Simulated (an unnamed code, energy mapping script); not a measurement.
# MnHO2 monolayer: exchange couplings from total energies

Aim: the exchange couplings of MnHO2 monolayer from the energies of a few collinear orders, and the ordering temperature that they give.

Program: the unnamed code. Level of theory: r²SCAN; plane waves, collinear spin, no spin–orbit coupling. Results are calculated unless marked as measured.

Most raw output is cut from this account.

In doubt: warnings of the run leave room for a lower electronic state (steps 2, 4, 6, 8, 10), so energies may not be the lowest and differences between runs may mislead.

### Step 1. The structure

The cell holds 4 atoms: 1 Mn, 2 O and 1 H. Its edges and angles: a = 3.177 Å, b = 2.888 Å, c = 18.055 Å, α = 90.0°, β = 90.0°, γ = 117.0°. It derives from MnHO2. one layer cut from the bulk crystal, unrelaxed, 15 A of vacuum. Vacuum lies along c.

The cell comes from a database of computed structures, and need not be the one that the compound takes in experiment.

The meta-GGA has less self-interaction than a GGA and tends to give larger moments than a GGA does.

### Step 2. Order 1: parallel, cell A of 8 atoms

The parallel order is the zero of energy for this cell and mesh.

input.yaml reads:

```yaml
crystal:
  lattice:
    - [3.17684992, 5.8e-08, 0.0]
    - [-2.62564784, 5.145010082, 0.0]
    - [0.0, 0.0, 18.054585]
  atoms:
    - { symbol: Mn, position: [0.053683, 0.0134205, 0.531876], spin: 4.5 }
    - { symbol: Mn, position: [0.053683, 0.5134205, 0.531876], spin: 4.5 }
    - { symbol: O, position: [0.779624, 0.19490575, 0.472568] }
    - { symbol: O, position: [0.779624, 0.69490575, 0.472568] }
    - { symbol: O, position: [0.336483, 0.3341205, 0.584593] }
    - { symbol: O, position: [0.336483, 0.8341205, 0.584593] }
    - { symbol: H, position: [0.806098, 0.20152425, 0.415407] }
    - { symbol: H, position: [0.806098, 0.70152425, 0.415407] }
magnetization:
  spin_polarized: true
kpoints:
  mp_grid: { grid: [9, 5, 1] }
hamiltonian:
  xc: r2scan
scf:
  occupations: { method: fermi_dirac, width: 0.05 }
output:
  eigenvalues: true
```

Launch:

```bash
> dft run input.yaml --threads 4 --pin off --max-ram 8192MiB --backend cpu --events-out ev --progress --plain --runs-dir out
```

Run time: 54 s. Hardware: 4 threads of Arm Neoverse V1, shared host; peak memory 1.4 GiB.

Spin moment in the sphere by atom:

```
atom  spin moment in the sphere (μB)
 Mn1                            3.27
 Mn2                            3.27
  O3                            0.03
  O4                            0.03
  O5                            0.08
  O6                            0.08
  H7                            0.01
  H8                            0.01
```

The run ends ferromagnetic.

### Step 3. Run 2 (compensated +−; cell A, 8 atoms)

This order reverses 2 of the 2 neighbours at 2.89 Å, 2 of the 4 neighbours at 3.18 Å and 2 of the 4 neighbours at 5.17 Å, counted for an average magnetic atom.

Changes to input.yaml since step 2:

```diff
@@ -7,3 +7,3 @@
     - { symbol: Mn, position: [0.053683, 0.0134205, 0.531876], spin: 4.5 }
-    - { symbol: Mn, position: [0.053683, 0.5134205, 0.531876], spin: 4.5 }
+    - { symbol: Mn, position: [0.053683, 0.5134205, 0.531876], spin: -4.5 }
     - { symbol: O, position: [0.779624, 0.19490575, 0.472568] }
```

The job ended after 58 s (4 threads; peak memory 1.4 GiB).

Spin moment in the sphere by atom:

```
atom  spin moment in the sphere (μB)
 Mn1                            3.20
 Mn2                           -3.20
  O3                            0.02
  O4                           -0.02
  O5                           -0.07
  O6                            0.07
  H7                            0.00
  H8                            0.00
```

The run ends antiferromagnetic, 35.41 meV a magnetic atom below the parallel order of its cell.

### Step 4. Run 3 (parallel; cell B, 8 atoms)

A new cell needs its own zero of energy.

This run holds the same structure in another cell (a 3.177 → 6.354 Å, b 5.776 → 2.888 Å).

input.yaml reads:

```yaml
crystal:
  lattice:
    - [6.35369984, 1.16e-07, 0.0]
    - [-1.31282392, 2.572505041, 0.0]
    - [0.0, 0.0, 18.054585]
  atoms:
    - { symbol: Mn, position: [0.0268415, 0.026841, 0.531876], spin: 4.5 }
    - { symbol: Mn, position: [0.5268415, 0.026841, 0.531876], spin: 4.5 }
    - { symbol: O, position: [0.389812, 0.3898115, 0.472568] }
    - { symbol: O, position: [0.889812, 0.3898115, 0.472568] }
    - { symbol: O, position: [0.1682415, 0.668241, 0.584593] }
    - { symbol: O, position: [0.6682415, 0.668241, 0.584593] }
    - { symbol: H, position: [0.403049, 0.4030485, 0.415407] }
    - { symbol: H, position: [0.903049, 0.4030485, 0.415407] }
magnetization:
  spin_polarized: true
kpoints:
  mp_grid: { grid: [5, 10, 1] }
hamiltonian:
  xc: r2scan
scf:
  occupations: { method: fermi_dirac, width: 0.05 }
output:
  eigenvalues: true
```

Wall time 53 s (4 threads); peak memory 1.3 GiB; 3.3 min of CPU time.

The run ends ferromagnetic. For each magnetic atom its energy differs from the parallel run of the first cell by 0.02 meV, an error that one common reference would have brought in.

### Step 5. Compensated +− start in cell B (8 atoms)

This order reverses 0 of the 2 neighbours at 2.89 Å, 4 of the 4 neighbours at 3.18 Å and 4 of the 4 neighbours at 5.17 Å, counted for an average magnetic atom.

Changes to input.yaml since step 4:

```diff
@@ -7,3 +7,3 @@
     - { symbol: Mn, position: [0.0268415, 0.026841, 0.531876], spin: 4.5 }
-    - { symbol: Mn, position: [0.5268415, 0.026841, 0.531876], spin: 4.5 }
+    - { symbol: Mn, position: [0.5268415, 0.026841, 0.531876], spin: -4.5 }
     - { symbol: O, position: [0.389812, 0.3898115, 0.472568] }
```

Elapsed: 35 s, on 4 threads; peak memory 1.3 GiB.

The run ends antiferromagnetic, 23.10 meV a magnetic atom below the parallel order of its cell.

### Step 6. Order 5: parallel, cell C of 12 atoms

input.yaml reads:

```yaml
crystal:
  lattice:
    - [3.17684992, 5.8e-08, 0.0]
    - [-3.93847176, 7.717515123, 0.0]
    - [0.0, 0.0, 18.054585]
  atoms:
    - { symbol: Mn, position: [0.053683, 0.008947, 0.531876], spin: 4.5 }
    - { symbol: Mn, position: [0.053683, 0.342280333, 0.531876], spin: 4.5 }
    - { symbol: Mn, position: [0.053683, 0.675613667, 0.531876], spin: 4.5 }
    - { symbol: O, position: [0.779624, 0.129937167, 0.472568] }
    - { symbol: O, position: [0.779624, 0.4632705, 0.472568] }
    - { symbol: O, position: [0.779624, 0.796603833, 0.472568] }
    - { symbol: O, position: [0.336483, 0.222747, 0.584593] }
    - { symbol: O, position: [0.336483, 0.556080333, 0.584593] }
    - { symbol: O, position: [0.336483, 0.889413667, 0.584593] }
    - { symbol: H, position: [0.806098, 0.1343495, 0.415407] }
    - { symbol: H, position: [0.806098, 0.467682833, 0.415407] }
    - { symbol: H, position: [0.806098, 0.801016167, 0.415407] }
magnetization:
  spin_polarized: true
kpoints:
  mp_grid: { grid: [9, 4, 1] }
hamiltonian:
  xc: r2scan
scf:
  occupations: { method: fermi_dirac, width: 0.05 }
output:
  eigenvalues: true
```

Elapsed: 94 s, on 4 threads; peak memory 2.2 GiB; 6.1 min of CPU time.

The run ends ferromagnetic. For each magnetic atom its energy differs from the parallel run of the first cell by 0.02 meV, an error that one common reference would have brought in.

### Step 7. Run 6 (uncompensated ++−; cell C, 12 atoms)

This order reverses 1.33 of the 2 neighbours at 2.89 Å, 1.33 of the 4 neighbours at 3.18 Å and 2.67 of the 4 neighbours at 5.17 Å, counted for an average magnetic atom.

Changes to input.yaml since step 6:

```diff
@@ -8,3 +8,3 @@
     - { symbol: Mn, position: [0.053683, 0.342280333, 0.531876], spin: 4.5 }
-    - { symbol: Mn, position: [0.053683, 0.675613667, 0.531876], spin: 4.5 }
+    - { symbol: Mn, position: [0.053683, 0.675613667, 0.531876], spin: -4.5 }
     - { symbol: O, position: [0.779624, 0.129937167, 0.472568] }
```

Elapsed: 95 s, on 4 threads; peak memory 2.3 GiB.

The run ends ferrimagnetic, 22.93 meV a magnetic atom below the parallel order of its cell.

### Step 8. Parallel start in cell D (12 atoms)

The parallel order again, as the reference for this cell.

This run holds the same structure in another cell (a 3.177 → 9.531 Å, b 8.664 → 2.888 Å).

input.yaml reads:

```yaml
crystal:
  lattice:
    - [9.53054976, 1.74e-07, 0.0]
    - [-1.31282392, 2.572505041, 0.0]
    - [0.0, 0.0, 18.054585]
  atoms:
    - { symbol: Mn, position: [0.017894333, 0.026841, 0.531876], spin: 4.5 }
    - { symbol: Mn, position: [0.351227667, 0.026841, 0.531876], spin: 4.5 }
    - { symbol: Mn, position: [0.684561, 0.026841, 0.531876], spin: 4.5 }
    - { symbol: O, position: [0.259874667, 0.3898115, 0.472568] }
    - { symbol: O, position: [0.593208, 0.3898115, 0.472568] }
    - { symbol: O, position: [0.926541333, 0.3898115, 0.472568] }
    - { symbol: O, position: [0.112161, 0.668241, 0.584593] }
    - { symbol: O, position: [0.445494333, 0.668241, 0.584593] }
    - { symbol: O, position: [0.778827667, 0.668241, 0.584593] }
    - { symbol: H, position: [0.268699333, 0.4030485, 0.415407] }
    - { symbol: H, position: [0.602032667, 0.4030485, 0.415407] }
    - { symbol: H, position: [0.935366, 0.4030485, 0.415407] }
magnetization:
  spin_polarized: true
kpoints:
  mp_grid: { grid: [4, 12, 1] }
hamiltonian:
  xc: r2scan
scf:
  occupations: { method: fermi_dirac, width: 0.05 }
output:
  eigenvalues: true
```

It took 77 s on 4 threads; peak memory 2.2 GiB; 5 min of CPU time.

The run ends ferromagnetic. For each magnetic atom its energy differs from the parallel run of the first cell by 0.06 meV, an error that one common reference would have brought in.

### Step 9. Run 8 (uncompensated ++−; cell D, 12 atoms)

This order reverses 0 of the 2 neighbours at 2.89 Å, 2.67 of the 4 neighbours at 3.18 Å and 2.67 of the 4 neighbours at 5.17 Å, counted for an average magnetic atom.

Changes to input.yaml since step 8:

```diff
@@ -8,3 +8,3 @@
     - { symbol: Mn, position: [0.351227667, 0.026841, 0.531876], spin: 4.5 }
-    - { symbol: Mn, position: [0.684561, 0.026841, 0.531876], spin: 4.5 }
+    - { symbol: Mn, position: [0.684561, 0.026841, 0.531876], spin: -4.5 }
     - { symbol: O, position: [0.259874667, 0.3898115, 0.472568] }
```

It took 77 s on 4 threads; peak memory 2.3 GiB; 4.9 min of CPU time.

The run ends ferrimagnetic, 14.12 meV a magnetic atom below the parallel order of its cell.

### Step 10. Order 9: parallel, cell E of 12 atoms

This run holds the same structure in another cell (a 9.531 → 5.174 Å, b 2.888 → 8.664 Å, γ 117.0 → 33.2°).

input.yaml reads:

```yaml
crystal:
  lattice:
    - [0.55120208, 5.14501014, 0.0]
    - [-3.93847176, 7.717515123, 0.0]
    - [0.0, 0.0, 18.054585]
  atoms:
    - { symbol: Mn, position: [0.053683, 0.973158333, 0.531876], spin: 4.5 }
    - { symbol: Mn, position: [0.053683, 0.306491667, 0.531876], spin: 4.5 }
    - { symbol: Mn, position: [0.053683, 0.639825, 0.531876], spin: 4.5 }
    - { symbol: O, position: [0.779624, 0.610187833, 0.472568] }
    - { symbol: O, position: [0.779624, 0.943521167, 0.472568] }
    - { symbol: O, position: [0.779624, 0.2768545, 0.472568] }
    - { symbol: O, position: [0.336483, 0.998425, 0.584593] }
    - { symbol: O, position: [0.336483, 0.331758333, 0.584593] }
    - { symbol: O, position: [0.336483, 0.665091667, 0.584593] }
    - { symbol: H, position: [0.806098, 0.596950833, 0.415407] }
    - { symbol: H, position: [0.806098, 0.930284167, 0.415407] }
    - { symbol: H, position: [0.806098, 0.2636175, 0.415407] }
magnetization:
  spin_polarized: true
kpoints:
  mp_grid: { grid: [9, 9, 1] }
hamiltonian:
  xc: r2scan
scf:
  occupations: { method: fermi_dirac, width: 0.05 }
output:
  eigenvalues: true
```

The job ended after 2 min (4 threads; peak memory 2.8 GiB; 7.9 min of CPU time).

The run ends ferromagnetic. For each magnetic atom its energy differs from the parallel run of the first cell by 0.06 meV, an error that one common reference would have brought in.

### Step 11. Run 10 (uncompensated ++−; cell E, 12 atoms)

This order reverses 1.33 of the 2 neighbours at 2.89 Å, 2.67 of the 4 neighbours at 3.18 Å and 0 of the 4 neighbours at 5.17 Å, counted for an average magnetic atom.

Changes to input.yaml since step 10:

```diff
@@ -8,3 +8,3 @@
     - { symbol: Mn, position: [0.053683, 0.306491667, 0.531876], spin: 4.5 }
-    - { symbol: Mn, position: [0.053683, 0.639825, 0.531876], spin: 4.5 }
+    - { symbol: Mn, position: [0.053683, 0.639825, 0.531876], spin: -4.5 }
     - { symbol: O, position: [0.779624, 0.610187833, 0.472568] }
```

The job ended after 1.9 min (4 threads; peak memory 2.8 GiB).

The run ends ferrimagnetic, 29.58 meV a magnetic atom below the parallel order of its cell.

### Step 12. The fit

Each energy difference is a sum of couplings weighted by the pairs that the order reverses. A few near shells are fitted to the differences by least squares. Energies are those extrapolated to zero occupation width, not the free energies F.

Energies from the parallel order of the same cell:

```
                      order  atoms  energy (meV a magnetic atom)  moments (μB)  moments kept as typed  opposed neighbours at 2.89, 3.18, 5.17 Å
         parallel in cell A      8                          0.00          3.27                    yes                                   0, 0, 0
   compensated +− in cell A      8                        -35.41          3.20                    yes                                   2, 2, 2
         parallel in cell B      8                          0.00          3.27                    yes                                   0, 0, 0
   compensated +− in cell B      8                        -23.10          3.22                    yes                                   0, 4, 4
         parallel in cell C     12                          0.00          3.27                    yes                                   0, 0, 0
uncompensated ++− in cell C     12                        -22.93  3.20 to 3.24                    yes                          1.33, 1.33, 2.67
         parallel in cell D     12                          0.00          3.27                    yes                                   0, 0, 0
uncompensated ++− in cell D     12                        -14.12  3.22 to 3.25                    yes                             0, 2.67, 2.67
         parallel in cell E     12                          0.00          3.27                    yes                                   0, 0, 0
uncompensated ++− in cell E     12                        -29.58  3.18 to 3.23                    yes                             1.33, 2.67, 0
```

Couplings from the energies, with E = −Σ J e·e over ordered pairs:

```
 pair  distance (Å)  neighbours  J (meV)
Mn–Mn          2.89           2    -6.05
Mn–Mn          3.18           4    -2.60
Mn–Mn          5.17           4   -0.241
Mn–Mn          5.66           2    0.232
```

These orders cannot tell some unfitted shells from fitted ones: the value at 2.89 Å holds J(2.89) + 2 J(8.61), the value at 3.18 Å holds J(3.18) + J(7.76) + J(8.09), the value at 5.17 Å holds J(5.17) − J(8.09) + J(8.61) and the value at 5.66 Å holds J(5.66) + 2 J(8.09) − 2 J(8.61); other unfitted shells add to the values wholly or in part.

Adding the shell at 5.78 Å gives -6.4, -2.6, -0.29, 0.48 and 0.55 meV, an exact solve that tests nothing.

Limits of this fit: open shells started apart.

### Step 13. What came out

* lowest order tried: compensated +− in cell A
* largest fitted value (a combination of shells), Mn–Mn at 2.89 Å: -6.05 meV

Of the orders tried, MnHO2 monolayer prefers the order “compensated +− in cell A” under r²SCAN, with 2 of 2 neighbours at 2.89 Å, 2 of 4 neighbours at 3.18 Å and 2 of 4 neighbours at 5.17 Å opposed. The largest fitted value is -6.0 meV, at 2.89 Å. It is a combination of shells that these orders cannot split, so neither its size nor its sign can be laid on that pair alone. The orders also reverse pairs at 5.78 and 6.35 Å, which are not fitted, so the fitted values hold their part too. With 5 differences for 4 couplings the fit misses by 0.79 meV at most, a small part of the spread. In the fitted orders moments change by up to 2.7 % against the parallel run of the same cell, so their size stays put. The fit is in doubt: open shells started apart. The couplings are then rough, the small ones most of all.

[Logs and program files are shortened in this print: banners, set-up blocks, solver, clock and traceback lines can be left out without a mark of their own.]

[Logs are printed without paths, hosts, clocks, repeated set-up lines and the standing remarks that a program may print on its own settings, such as how far it seeks lower states.]

[Hosts, paths, dates, database ids (printed as entryN), source tags and the programs' standing remarks are cut or masked in the printed files.]

[Where a cell is said to come from a database of computed structures, the database is the Materials Project.]
